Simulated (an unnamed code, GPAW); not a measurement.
# NiSe2 (model structure) sheet: optical absorption

A sheet has no bulk dielectric constant, so the results for NiSe2 (model structure) are given per area. The structure is a model built here, which may or may not match a known phase. The cell is first relaxed with the unnamed code.

Calculated with GPAW 26.7.0; DFT, PBE, plane-wave PAW (GPAW data sets), scalar-relativistic, RPA, optical limit.

Most raw output is cut from this account.

### 1. The starting structure

The cell holds 3 atoms: 2 Se and 1 Ni. Its edges and angles: a = 3.617 Å, b = 3.617 Å, c = 28.717 Å, α = 90.0°, β = 90.0°, γ = 120.0°. All Pt replaced by Ni in a single layer of PtSe2. Vacuum lies along c. The height across the vacuum is the one that the program set for its solve, not the one typed.

Structure file:

```cif
data_structure
_symmetry_space_group_name_H-M 'P 1'
_symmetry_Int_Tables_number 1
_cell_length_a 3.6170
_cell_length_b 3.6170
_cell_length_c 28.7166
_cell_angle_alpha 90.000
_cell_angle_beta 90.000
_cell_angle_gamma 120.000
_cell_volume 325.36
loop_
_atom_site_label
_atom_site_type_symbol
_atom_site_fract_x
_atom_site_fract_y
_atom_site_fract_z
_atom_site_occupancy
Se1 Se 0.00000 0.00000 0.36546 1
Se2 Se 0.66667 0.33333 0.27985 1
Ni3 Ni 0.33333 0.66667 0.32265 1
```

### 2. Relaxation

Spectra hang on bond lengths, so the cell is first brought to its minimum.

This step: DFT, PBE, plane-wave PAW, default files, scalar-relativistic, relaxation (unnamed code).

input.yaml

```yaml
crystal:
  lattice:
    - [3.6170340371, 0.0, 0.0]
    - [-1.8085170186, 3.1324433625, 0.0]
    - [0.0, 0.0, 18.531]
  atoms:
    - { symbol: Se, position: [0.0, 0.0, 0.56632942] }
    - { symbol: Se, position: [0.6666666667, 0.3333333333, 0.43367058] }
    - { symbol: Ni, position: [0.3333333333, 0.6666666667, 0.5], spin: 1.0 }
  periodic: [true, true, false]
magnetization:
  spin_polarized: true
kpoints:
  mp_grid: { grid: [7, 7, 1] }
scf:
  occupations: { method: fermi_dirac, width: 0.05 }
hamiltonian:
  xc: pbe
output:
  forces: true
  stress: true
relax:
  f_tol: 0.02
  max_steps: 50
  cell: {}
```

On the command line:

```
$ dft run input.yaml --threads 1 --pin off --max-ram 4096MiB --backend cpu --events-out ev --progress --plain --runs-dir out
```

Run time: 68 s. Hardware: 1 thread of Intel Xeon Platinum 8259CL at 2.50GHz (Skylake/Cascade Lake), shared host; peak memory 0.67 GiB.

With the open boundary the program solves in a cell lengthened to 28.7 Å along the normal; volumes below are of that cell.

The steps of the relaxation:

| step | energy less that of the first step (eV) | largest force component (eV/Å) | volume (Å³) |
| --- | --- | --- | --- |
| 1 | 0.0000 | 0.2450 | 325.36 |
| 2 | -0.0291 | 0.0702 | 316.92 |
| 3 | -0.0339 | 0.0186 | 310.63 |
| 4 | -0.0340 | 0.0236 | 311.57 |
| 5 | -0.0340 | 0.0000 | 311.45 |
| 6* | -0.0337 | 0.0001 | 311.45 |

Relaxation steps marked * repeat the geometry before them on a plane-wave basis chosen anew for their cell, so energy and pressure can jump there.

The run keeps the 12 symmetry operations that it works with, so distortions that break them were not tested.

| cell as run | before | after | change |
| --- | --- | --- | --- |
| a (Å) | 3.617 | 3.539 | -2.2 % |
| b (Å) | 3.617 | 3.539 | -2.2 % |

The atoms that moved most (Å, along periodic axes as changes of fractional coordinates times the final cell, across vacuum about the mean position):

| atom | dx | dy | dz | length |
| --- | --- | --- | --- | --- |
| Se1 | 0.000 | 0.000 | 0.011 | 0.011 |
| Se2 | 0.000 | 0.000 | -0.011 | 0.011 |

Final coordinates:

```xyz
3
Lattice="3.5389 0.0000 0.0000 -1.7694 3.0648 0.0000 0.0000 0.0000 28.7166" Properties=species:S:1:pos:R:3
Se    0.0000    0.0000   10.5053
Se    1.7694    1.0216    8.0257
Ni    0.0000    2.0432    9.2655
```

The relaxation ends with a largest force component of 1.0e-4 eV/Å. The starting moments have collapsed: the run ends non-magnetic.

### 3. Ground state

First the ground state: is it a metal or has it a gap?

This step: DFT, PBE, plane-wave PAW (GPAW data sets), scalar-relativistic, ground state (GPAW 26.7.0).

The cell differs from the one that the last finished run ended in (c 28.717 → 18.531 Å).

gs.py

```python
from ase import Atoms
from ase.dft.bandgap import bandgap
from gpaw import GPAW, PW, FermiDirac

atoms = Atoms(['Se', 'Se', 'Ni'],
              cell=[[3.538877024558, 0.000000000000, 0.000000000000],
                    [-1.769438512279, 3.064757404136, 0.000000000000],
                    [0.000000000000, 0.000000000000, 18.531000000000]],
              scaled_positions=[[1.000000000000, 1.000000000000, 0.566906455200],
                                [0.666666666667, 0.333333333333, 0.433093544800],
                                [0.333333333333, 0.666666666667, 0.500000000000]],
              pbc=[True, True, False])
atoms.set_initial_magnetic_moments([0.0, 0.0, 1.0])
atoms.calc = GPAW(mode=PW(500), xc='PBE', kpts={'size': (7, 7, 1), 'gamma': True},
                  occupations=FermiDirac(0.05), maxiter=150, txt='gs.txt')
print('energy (eV)', atoms.get_potential_energy())
print('Fermi level (eV)', atoms.calc.get_fermi_level())
print('valence electrons', atoms.calc.get_number_of_electrons())
print('gap (eV)', bandgap(atoms.calc, output=None)[0])
print('direct gap (eV)', bandgap(atoms.calc, direct=True, output=None)[0])
print('moments', atoms.get_magnetic_moments().round(3).tolist())
atoms.calc.write('gs.gpw')
```

On the command line:

```
$ OMP_NUM_THREADS=1 python gs.py
```

Numbers from this step:

```
energy                 : -14.99 eV
Fermi energy           : -1.562 eV
gap on the k-mesh      : 0.3651 eV
direct gap on the mesh : 0.9989 eV
electrons              : 28
```

There is a gap, 0.37 eV on this mesh (points off the mesh can give less), so no carriers' term is needed.

### 4. Bands for the response

The response needs many more empty bands than the density does.

This step: DFT, PBE, plane-wave PAW (GPAW data sets), scalar-relativistic, bands at fixed density (GPAW 26.7.0).

nscf.py

```python
from ase.dft.bandgap import bandgap
from gpaw import GPAW, FermiDirac

calc = GPAW('gs.gpw').fixed_density(kpts={'size': (18, 18, 1), 'gamma': True}, nbands=55, convergence={'bands': 49},
                                    occupations=FermiDirac(0.001), txt='nscf.txt')
print('gap (eV)', bandgap(calc, output=None)[0])
print('direct gap (eV)', bandgap(calc, direct=True, output=None)[0])
print('top band over the Fermi level (eV)', min(calc.get_eigenvalues(kpt=k)[48] for k in range(len(calc.get_ibz_k_points()))) - calc.get_fermi_level())
calc.write('full.gpw', mode='all')
```

On the command line:

```
$ OMP_NUM_THREADS=1 python nscf.py
```

Read-outs, printed or worked out from the files:

- gap on the k-mesh: 0.2233 eV
- direct gap on the mesh: 0.7080 eV

### 5. Dielectric function, RPA

Transitions between filled and empty bands, summed over the zone, give the optical response, so mesh, band count and broadening shape it.

The induced potential is part of this response.

This step: DFT, PBE, plane-wave PAW (GPAW data sets), scalar-relativistic, RPA, optical limit (GPAW 26.7.0).

df.py

```python
from gpaw.response.df import DielectricFunction

df = DielectricFunction('full.gpw', frequencies={'type': 'nonlinear', 'domega0': 0.03, 'omega2': 8},
                        ecut=30,
                        eta=0.2,
                        nbands=49,
                        truncation='2D',
                        txt='df.txt')
for direction in ['x', 'z']:
    df.get_polarizability(xc='RPA', direction=direction, filename=f'df_{direction}.csv')
```

On the command line:

```
$ OMP_NUM_THREADS=1 python df.py
```

This step gave:

- static polarisability along x: 15.99 Å

Some rows of df_x.csv (energy; Re and Im without local fields; Re and Im with them):

```text
0.000000, 17.000328, 0.000000, 15.990757, 0.000000
0.460735, 19.527498, 4.122285, 18.362376, 3.868384
0.943989, 12.665554, 18.557475, 11.861316, 17.420634
1.451455, 0.033605, 13.023983, 0.161476, 12.127987
1.984998, -1.219482, 7.239290, -1.043527, 6.839190
2.546682, -0.577142, 5.322286, -0.393528, 5.088342
3.138794, -1.645440, 4.430623, -1.438431, 4.421925
3.763875, -1.721906, 2.680996, -1.756219, 2.839120
4.424758, -0.522278, 1.637842, -0.688326, 1.656127
5.124608, 0.022656, 1.709921, -0.190890, 1.675899
5.866977, 0.495588, 1.519422, 0.207160, 1.401747
6.655862, 0.447435, 2.313676, 0.299173, 2.013556
7.495775, -0.387504, 2.326217, -0.431417, 2.073614
8.391833, -0.368531, 1.575390, -0.478632, 1.362422
9.349861, -0.202200, 1.686526, -0.262092, 1.265002
10.376517, -0.623353, 1.766778, -0.466205, 1.389447
11.479449, -0.889324, 1.540031, -0.609610, 1.277599
12.667487, -1.018176, 0.887840, -0.838021, 0.777294
13.950874, -0.899828, 0.753433, -0.585312, 0.574595
15.341572, -0.843802, 0.426179, -0.547738, 0.555875
16.853625, -0.700863, 0.267178, -0.595136, 0.439708
```

Sum at mesh points, not converged in k; values under the direct gap are tails of Lorentzian lines. The absorbance of the free sheet, E ∥ x by photon energy; read off at these points:

| photon energy (eV) | absorbance of the free sheet, E ∥ x (%) |
| --- | --- |
| 0.00 | 0 |
| 0.50 | 1.46 |
| 1.00 | 10.1 |
| 1.18 | 11.2 |
| 1.50 | 9.95 |
| 2.00 | 7.91 |
| 2.50 | 7.56 |
| 2.90 | 8.68 |
| 3.00 | 8.53 |
| 3.50 | 7.23 |
| 4.00 | 4.88 |
| 4.50 | 4.35 |
| 5.00 | 5.12 |
| 5.50 | 4.77 |
| 6.00 | 5.21 |
| 6.50 | 7.68 |
| 7.00 | 9.05 |
| 7.32 | 9.17 |
| 7.50 | 8.98 |
| 8.00 | 7.40 |
| 8.50 | 6.72 |
| 9.00 | 6.91 |
| 9.50 | 7.37 |
| 10.00 | 8.10 |
| 10.50 | 8.26 |
| 11.00 | 8.30 |
| 11.50 | 8.58 |
| 11.63 | 8.82 |
| 12.00 | 7.70 |
| 12.50 | 6.22 |
| 13.00 | 5.17 |
| 13.50 | 4.94 |
| 14.00 | 4.88 |
| 14.50 | 4.99 |
| 15.00 | 5.15 |
| 15.50 | 5.09 |
| 16.00 | 5.16 |
| 16.50 | 4.98 |
| 17.00 | 4.34 |
| 17.50 | 3.76 |
| 18.00 | 3.55 |

The Im polarisability per area has structure finer than the step of the table below, so its rows give means over 1 eV, whole bins alone (the curve runs from 0 to 18.0 eV). Peaks (eV: height): E ∥ x 1.0: 17.7; E ∥ z 5.4: 0.123, 7.6: 0.158, 17.6: 0.404.

Sum at mesh points, not converged in k; values under the direct gap are tails of Lorentzian lines. Im polarisability per area against photon energy; means over each step:

| photon energy (eV) | E ∥ x (Å) | E ∥ z (Å) |
| --- | --- | --- |
| 1 | 13.7 | 0.0102 |
| 2 | 7.31 | 0.0352 |
| 3 | 4.60 | 0.0407 |
| 4 | 2.30 | 0.0202 |
| 5 | 1.59 | 0.0656 |
| 6 | 1.56 | 0.0806 |
| 7 | 2.13 | 0.122 |
| 8 | 1.63 | 0.134 |
| 9 | 1.30 | 0.100 |
| 10 | 1.38 | 0.131 |
| 11 | 1.29 | 0.162 |
| 12 | 1.10 | 0.188 |
| 13 | 0.686 | 0.206 |
| 14 | 0.576 | 0.220 |
| 15 | 0.563 | 0.219 |
| 16 | 0.531 | 0.272 |
| 17 | 0.419 | 0.340 |

### 6. What came out

| Quantity | Value |
| --- | --- |
| static polarisability along x | 16.0 Å |

**Reading.** At this level (PBE, RPA) the NiSe2 sheet has a static in-plane polarisability of 15.99 Å and absorbs 7.6 % of green light at normal incidence. On the mesh the gap is 0.22 eV and the least direct gap 0.71 eV, so on this mesh the band edges lie at different points. Excitons and phonon-assisted transitions are missing; PBE gaps are as a rule too small, which pulls the onset down and the polarisability up. The magnetic state comes from one start and need not be the lowest. The curves end at 18 eV, about where the summed bands run out. GPAW gives the polarisability directly, with the Coulomb interaction cut off across the sheet. The gap is small and seen on the mesh alone; bands may touch between the points, and no carriers' term was added. In this version of GPAW the matrix elements of the optical limit are incomplete, which can lower ε − 1 by up to a tenth where first-row anions or d states rule, and shift it by more in d metals. The sum runs over mesh points 0.11 Å⁻¹ apart with no interpolation, so peaks are partly noise of the mesh; over so small a direct gap single mesh points weigh heavily, so ε∞, n and their changes from run to run can be far off. Besides steps told in other documents, this task had 1 step that the program refused or didn't finish; those not told in a step above aren't shown.

[Machine, clock and banner lines and Python warnings are left out of the logs.]

[Logs are printed without paths, hosts, clocks, repeated set-up lines and the standing remarks that a program may print on its own settings, such as how far it seeks lower states.]

[Hosts, paths, dates, database ids (printed as entryN), source tags and the programs' standing remarks are cut or masked in the printed files.]
